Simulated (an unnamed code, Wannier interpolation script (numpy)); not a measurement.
# LaSb: Hall response at cheaper and tighter settings

Aim: repeat the whole chain for LaSb with tighter settings, and see what each step buys.

Program: the unnamed code. Level of theory: LDA, plane waves, spinors with spin–orbit coupling; Wannier interpolation. Results are calculated unless marked as measured.

Most raw output is cut from this account.

## (1) Starting point

The structure is cubic, space group Fm-3m (No. 225). Conventional cell: a = 6.490 Å, b = 6.490 Å, c = 6.490 Å, α = 90.00°, β = 90.00°, γ = 90.00°. La has 6 Sb at 3.25 Å nearest. Nearest to Sb lie 6 La at 3.25 Å. Farther neighbours are not listed.

The cell is taken from the Crystallography Open Database. 

## (2) The state with spin–orbit coupling, the unnamed code

Without spin–orbit coupling the spin Hall conductivity of a non-magnetic crystal vanishes, so the run uses two-component states. It also sets the energy scale for the windows of the Wannier step. A path through the zone is solved too, as a test for the model.

input.yaml

```yaml
crystal:
  lattice:
    - [0.0, 3.245, 3.245]
    - [3.245, 0.0, 3.245]
    - [3.245, 3.245, 0.0]
  atoms:
    - { symbol: La, position: [0.0, 0.0, 0.0] }
    - { symbol: Sb, position: [0.5, 0.5, 0.5] }
kpoints:
  mp_grid: { grid: [5, 5, 5] }
  band_path:
    path:
      - [0.0, 0.0, 0.0]
      - [0.5, 0.0, 0.5]
      - [0.625, 0.25, 0.625]
      - [0.375, 0.375, 0.75]
      - [0.0, 0.0, 0.0]
      - [0.5, 0.5, 0.5]
    npoints: 15
scf:
  occupations: { method: fermi_dirac, width: 0.05 }
  n_extra_bands: 34
  max_iter: 120
hamiltonian:
  xc: lda
magnetization:
  noncollinear: true
  spin_orbit: true
output:
  write_bands: true
  eigenvalues: true
checkpoint:
  write: ck
```

Run with:

```bash
$ dft run input.yaml --threads 2 --pin off --max-ram 5120MiB --backend cpu --events-out ev --progress --plain --runs-dir out
```

Elapsed: 28 s, on 2 threads of Arm Neoverse V1, shared host; peak memory 0.75 GiB; 56 s of CPU time.

Read from the output:

| Quantity | Value |
| --- | --- |
| Fermi energy | 9.321 eV |

The run, held to time reversal, converged; its Fermi energy lies at 9.32 eV on this program's zero.

## (3) The Wannier set

The dense sums are done on a tight-binding model made from this coarse mesh. The frozen window covers the Fermi energy, where the model has to be best; the outer window reaches high to give the trial orbitals states to project on.

Trial orbitals: La 6s, La 6p, La 5d, La 4f, Sb 5s and Sb 5p (40 spinor functions). The windows are counted from the Fermi energy of the run before: outer to 23.6 eV above it, frozen to 2.0 eV.

input.yaml, the sections that differ from step 2:

```yaml
kpoints:
  mp_grid: { grid: [5, 5, 5] }
checkpoint:
  read: ck
output:
  wannier:
    kmesh: [3, 3, 3]
    projections:
      - { species: La, l: s, shell: 6 }
      - { species: La, l: p, shell: 6 }
      - { species: La, l: d, shell: 5 }
      - { species: La, l: f, shell: 4 }
      - { species: Sb, l: s, shell: 5 }
      - { species: Sb, l: p, shell: 5 }
    seedname: w
    disentanglement: { window: [0.21, 32.95], frozen_window: [0.21, 11.32] }
# crystal, scf, hamiltonian, magnetization: as in step 2
```

The job ended after 17 s (2 threads; peak memory 0.66 GiB).

The run wrote the overlaps, projections and energies for the next step.

## (4) Sums over the zone

The spin Berry curvature peaks sharply where spin–orbit coupling splits states near the Fermi energy, so the sum is repeated on finer meshes, and a temperature smooths the occupation step.

A script picks the subspace from the projections, lowers the spread by a short descent, and takes spin and orbital operators from the orthonormalised projections. Pairs of states closer than 0.02 eV are damped in the spin and orbital sums (the key broadening serves the optics alone). Meshes are rounded to multiples of the Wannier mesh, and the results are averaged over the point group, which imposes its zeros and equalities. The tops of the windows are set anew from the energies on the Wannier mesh. 

berry.in

```
seed = w
model = projections
fermi_energy = 9.32094
temperature = 300
threads = 2
electrons = 8
meshes = 18 18 18  36 36 36  57 57 57
reduce_mesh = true
outer_window = 0.21 32.78
frozen_window = 0.21 11.32
subspace_iterations = 15
spread_steps = 150
start = atomic
broadening = 0.1
bands_file = bands.tsv
path = 0 0 0  0.5 0 0.5  0.625 0.25 0.625  0.375 0.375 0.75  0 0 0  0.5 0.5 0.5
check_window = 1.5
```

Run with:

```bash
$ python berry.py berry.in
```

It took 33 s on 2 threads; peak memory 0.25 GiB; 61 s of CPU time.

The model misses the run's bands near the Fermi energy by more than 50 meV r.m.s. or 400 meV, so its sums are not taken as properties.

This step gave:

```yaml
least_singular_value_of_the_projections: 0.1051
miss_along_the_path_near_the_fermi_energy_r_m_s: 0.06085 eV
miss_along_the_path_near_the_fermi_energy_largest: 0.1975 eV
```

## (5) The state with spin–orbit coupling, the unnamed code

The chain is run anew with the self-consistent mesh, the Wannier mesh and the top of the frozen window raised together, so their effects aren't told apart.

input.yaml, the sections that differ from step 3:

```yaml
kpoints:
  mp_grid: { grid: [6, 6, 6] }
  band_path:
    path:
      - [0.0, 0.0, 0.0]
      - [0.5, 0.0, 0.5]
      - [0.625, 0.25, 0.625]
      - [0.375, 0.375, 0.75]
      - [0.0, 0.0, 0.0]
      - [0.5, 0.5, 0.5]
    npoints: 15
output:
  write_bands: true
  eigenvalues: true
checkpoint:
  write: ck
# crystal, scf, hamiltonian, magnetization: as in step 3
```

Run with:

```bash
$ dft run input.yaml --threads 2 --pin off --max-ram 5120MiB --backend cpu --events-out ev --progress --plain --runs-dir out
```

The job ended after 31 s (2 threads; peak memory 0.75 GiB; 62 s of CPU time).

Numbers from this step:

```yaml
fermi_energy: 9.360 eV
```

The run, held to time reversal, converged; its Fermi energy lies at 9.36 eV on this program's zero.

Against the run before, the free energy moves by -3.7 meV an atom.

## (6) Overlaps and projections

The Wannier step is made anew for this run.

Trial orbitals: La 6s, La 6p, La 5d, La 4f, Sb 5s and Sb 5p (40 spinor functions). The windows are counted from the Fermi energy of the run before: outer to 23.6 eV above it, frozen to 3.0 eV.

input.yaml, the sections that differ from step 5:

```yaml
kpoints:
  mp_grid: { grid: [6, 6, 6] }
checkpoint:
  read: ck
output:
  wannier:
    kmesh: [4, 4, 4]
    projections:
      - { species: La, l: s, shell: 6 }
      - { species: La, l: p, shell: 6 }
      - { species: La, l: d, shell: 5 }
      - { species: La, l: f, shell: 4 }
      - { species: Sb, l: s, shell: 5 }
      - { species: Sb, l: p, shell: 5 }
    seedname: w
    disentanglement: { window: [0.22, 32.99], frozen_window: [0.22, 12.36] }
# crystal, scf, hamiltonian, magnetization: as in step 5
```

Elapsed: 29 s, on 2 threads; peak memory 0.87 GiB; 55 s of CPU time.

The run warns that some states missed the solver's threshold; the test on the path below shows whether that reached the model.

The run wrote the overlaps, projections and energies for the next step.

## (7) Sums over the zone

The script again builds its own model from the overlaps and sums it.

berry.in

```
seed = w
model = projections
fermi_energy = 9.35979
temperature = 300
threads = 2
electrons = 8
meshes = 16 16 16  36 36 36  56 56 56
reduce_mesh = true
outer_window = 0.22 32.64
frozen_window = 0.22 12.36
subspace_iterations = 15
spread_steps = 150
start = atomic
broadening = 0.05
bands_file = bands.tsv
path = 0 0 0  0.5 0 0.5  0.625 0.25 0.625  0.375 0.375 0.75  0 0 0  0.5 0.5 0.5
check_window = 1.5
```

Run with:

```bash
$ python berry.py berry.in
```

Elapsed: 36 s, on 2 threads; peak memory 0.43 GiB.

Counting electrons on the dense mesh moves the Fermi energy by +76 meV from the typed one; the mesh and smearing of the self-consistent run and the miss of the model all enter. All sums of the script use the moved value.

The model follows the run's bands within 1.5 eV of the Fermi energy to 17 meV r.m.s. and 80 meV at worst, inside the 50 and 400 meV that were set as limits.

On the meshes from coarse to fine the spin Hall component z:xy at 300 K reads -107, -94 and -99 (hbar/e) S/cm. The last step changes it by about 5 %.

## (8) The state with spin–orbit coupling, the unnamed code

input.yaml, the sections that differ from step 6:

```yaml
kpoints:
  mp_grid: { grid: [7, 7, 7] }
  band_path:
    path:
      - [0.0, 0.0, 0.0]
      - [0.5, 0.0, 0.5]
      - [0.625, 0.25, 0.625]
      - [0.375, 0.375, 0.75]
      - [0.0, 0.0, 0.0]
      - [0.5, 0.5, 0.5]
    npoints: 15
output:
  write_bands: true
  eigenvalues: true
checkpoint:
  write: ck
# crystal, scf, hamiltonian, magnetization: as in step 6
```

Run with:

```bash
$ dft run input.yaml --threads 2 --pin off --max-ram 5120MiB --backend cpu --events-out ev --progress --plain --runs-dir out
```

It took 32 s on 2 threads; peak memory 0.76 GiB.

Numbers from this step:

| Property | Result |
| --- | --- |
| Fermi energy | 9.388 eV |

The run, held to time reversal, converged; its Fermi energy lies at 9.39 eV on this program's zero.

Against the run before, the free energy moves by -2.0 meV an atom.

## (9) Overlaps and projections

Trial orbitals: La 6s, La 6p, La 5d, La 4f, Sb 5s and Sb 5p (40 spinor functions). The windows are counted from the Fermi energy of the run before: outer to 23.6 eV above it, frozen to 4.0 eV.

input.yaml, the sections that differ from step 8:

```yaml
kpoints:
  mp_grid: { grid: [7, 7, 7] }
checkpoint:
  read: ck
output:
  wannier:
    kmesh: [5, 5, 5]
    projections:
      - { species: La, l: s, shell: 6 }
      - { species: La, l: p, shell: 6 }
      - { species: La, l: d, shell: 5 }
      - { species: La, l: f, shell: 4 }
      - { species: Sb, l: s, shell: 5 }
      - { species: Sb, l: p, shell: 5 }
    seedname: w
    disentanglement: { window: [0.22, 33.02], frozen_window: [0.22, 13.39] }
# crystal, scf, hamiltonian, magnetization: as in step 8
```

The job ended after 39 s (2 threads; peak memory 1.2 GiB).

The run warns that some states missed the solver's threshold; the test on the path below shows whether that reached the model.

The run wrote the overlaps, projections and energies for the next step.

## (10) Sums over the zone

berry.in

```
seed = w
model = projections
fermi_energy = 9.38850
temperature = 300
threads = 2
electrons = 8
meshes = 20 20 20  45 45 45  65 65 65
reduce_mesh = true
outer_window = 0.22 32.82
frozen_window = 0.22 13.39
subspace_iterations = 15
spread_steps = 150
start = atomic
l_leaves_out = 2  # p shells of the metals
broadening = 0.05
bands_file = bands.tsv
path = 0 0 0  0.5 0 0.5  0.625 0.25 0.625  0.375 0.375 0.75  0 0 0  0.5 0.5 0.5
check_window = 1.5
```

Run with:

```bash
$ python berry.py berry.in
```

It took 71 s on 2 threads; peak memory 0.68 GiB.

Counting electrons on the dense mesh moves the Fermi energy by +52 meV from the typed one; the mesh and smearing of the self-consistent run and the miss of the model all enter. All sums of the script use the moved value.

The model follows the run's bands within 1.5 eV of the Fermi energy to 5.8 meV r.m.s. and 24 meV at worst, inside the 50 and 400 meV that were set as limits.

On the meshes from coarse to fine the spin Hall component z:xy at 300 K reads -104, -105 and -105 (hbar/e) S/cm. The last step changes it by under 1 %, so at the Fermi energy the sum has settled for this model.

## (11) Trends

```csv
run,spin Hall conductivity ((hbar/e) S/cm),"miss along the path near the Fermi energy, r.m.s. (eV)",core-minutes
"420 eV, SCF 6×6×6, Wannier 4×4×4",-99,0.0167,3.2
"420 eV, SCF 7×7×7, Wannier 5×5×5",-105,0.00579,4.7
```

The runs together, line z:xy. Spin Hall conductivity, z:xy against shift of the Fermi energy, zero at the neutral filling; values in (hbar/e) S/cm:

```csv
shift of the Fermi energy (eV),"420 eV, SCF 6×6×6, Wannier 4×4×4","420 eV, SCF 7×7×7, Wannier 5×5×5"
-1.50,-112,-171
-1.40,116,85.5
-1.35,195,189
-1.25,311,326
-1.20,342,356
-1.10,378,381
-1.00,386,373
-0.95,378,358
-0.85,339,309
-0.75,264,231
-0.70,211,179
-0.60,100,71.7
-0.55,55.3,31.2
-0.45,-26.6,-41.3
-0.35,-120,-129
-0.30,-168,-175
-0.20,-200,-214
-0.10,-156,-167
-0.05,-122,-130
0.00,-99.1,-105
0.05,-84.7,-90.3
0.10,-77.9,-82.7
0.20,-74.5,-80.3
0.30,-77.9,-85.4
0.35,-75.9,-82.6
0.45,-70.7,-75.8
0.55,-67.6,-71.4
0.60,-66.9,-70.2
0.70,-67.1,-69.5
0.75,-68,-70.1
0.85,-71.8,-73.3
0.95,-78.8,-80
1.00,-84.2,-85.3
1.10,-104,-105
1.20,-148,-153
1.25,-172,-179
1.35,-210,-215
1.40,-229,-235
1.50,-294,-301
```

## (12) Results

```
spin Hall conductivity z:xy, 420 eV, SCF 6×6×6, Wannier 4×4×4 : -99 (hbar/e) S/cm
spin Hall conductivity z:xy, 420 eV, SCF 7×7×7, Wannier 5×5×5 : -105 (hbar/e) S/cm
```

Runs whose values don't stand are left out. From the first to the last of the runs compared the spin Hall conductivity goes from -99 to -105 (hbar/e) S/cm, at 1.5 times the cost; the last two runs agree within 6 %. The key l_leaves_out is set in some of the runs alone, so the orbital Hall values in their logs rest on different operators. Only the intrinsic part is computed; wherever there are carriers, scattering adds side-jump and skew parts of either sign.

[Logs and program files are shortened in this print: banners, set-up blocks, solver, clock and traceback lines can be left out without a mark of their own.]

[Logs are printed without paths, hosts, clocks, repeated set-up lines and the standing remarks that a program may print on its own settings, such as how far it seeks lower states.]

[Hosts, paths, dates, database ids (printed as entryN), source tags and the programs' standing remarks are cut or masked in the printed files.]

[Where a cell is said to come from a database of computed structures, the database is the Materials Project.]

[Lattice constants of own cells that a recipe calls measured were typed without a cited source.]
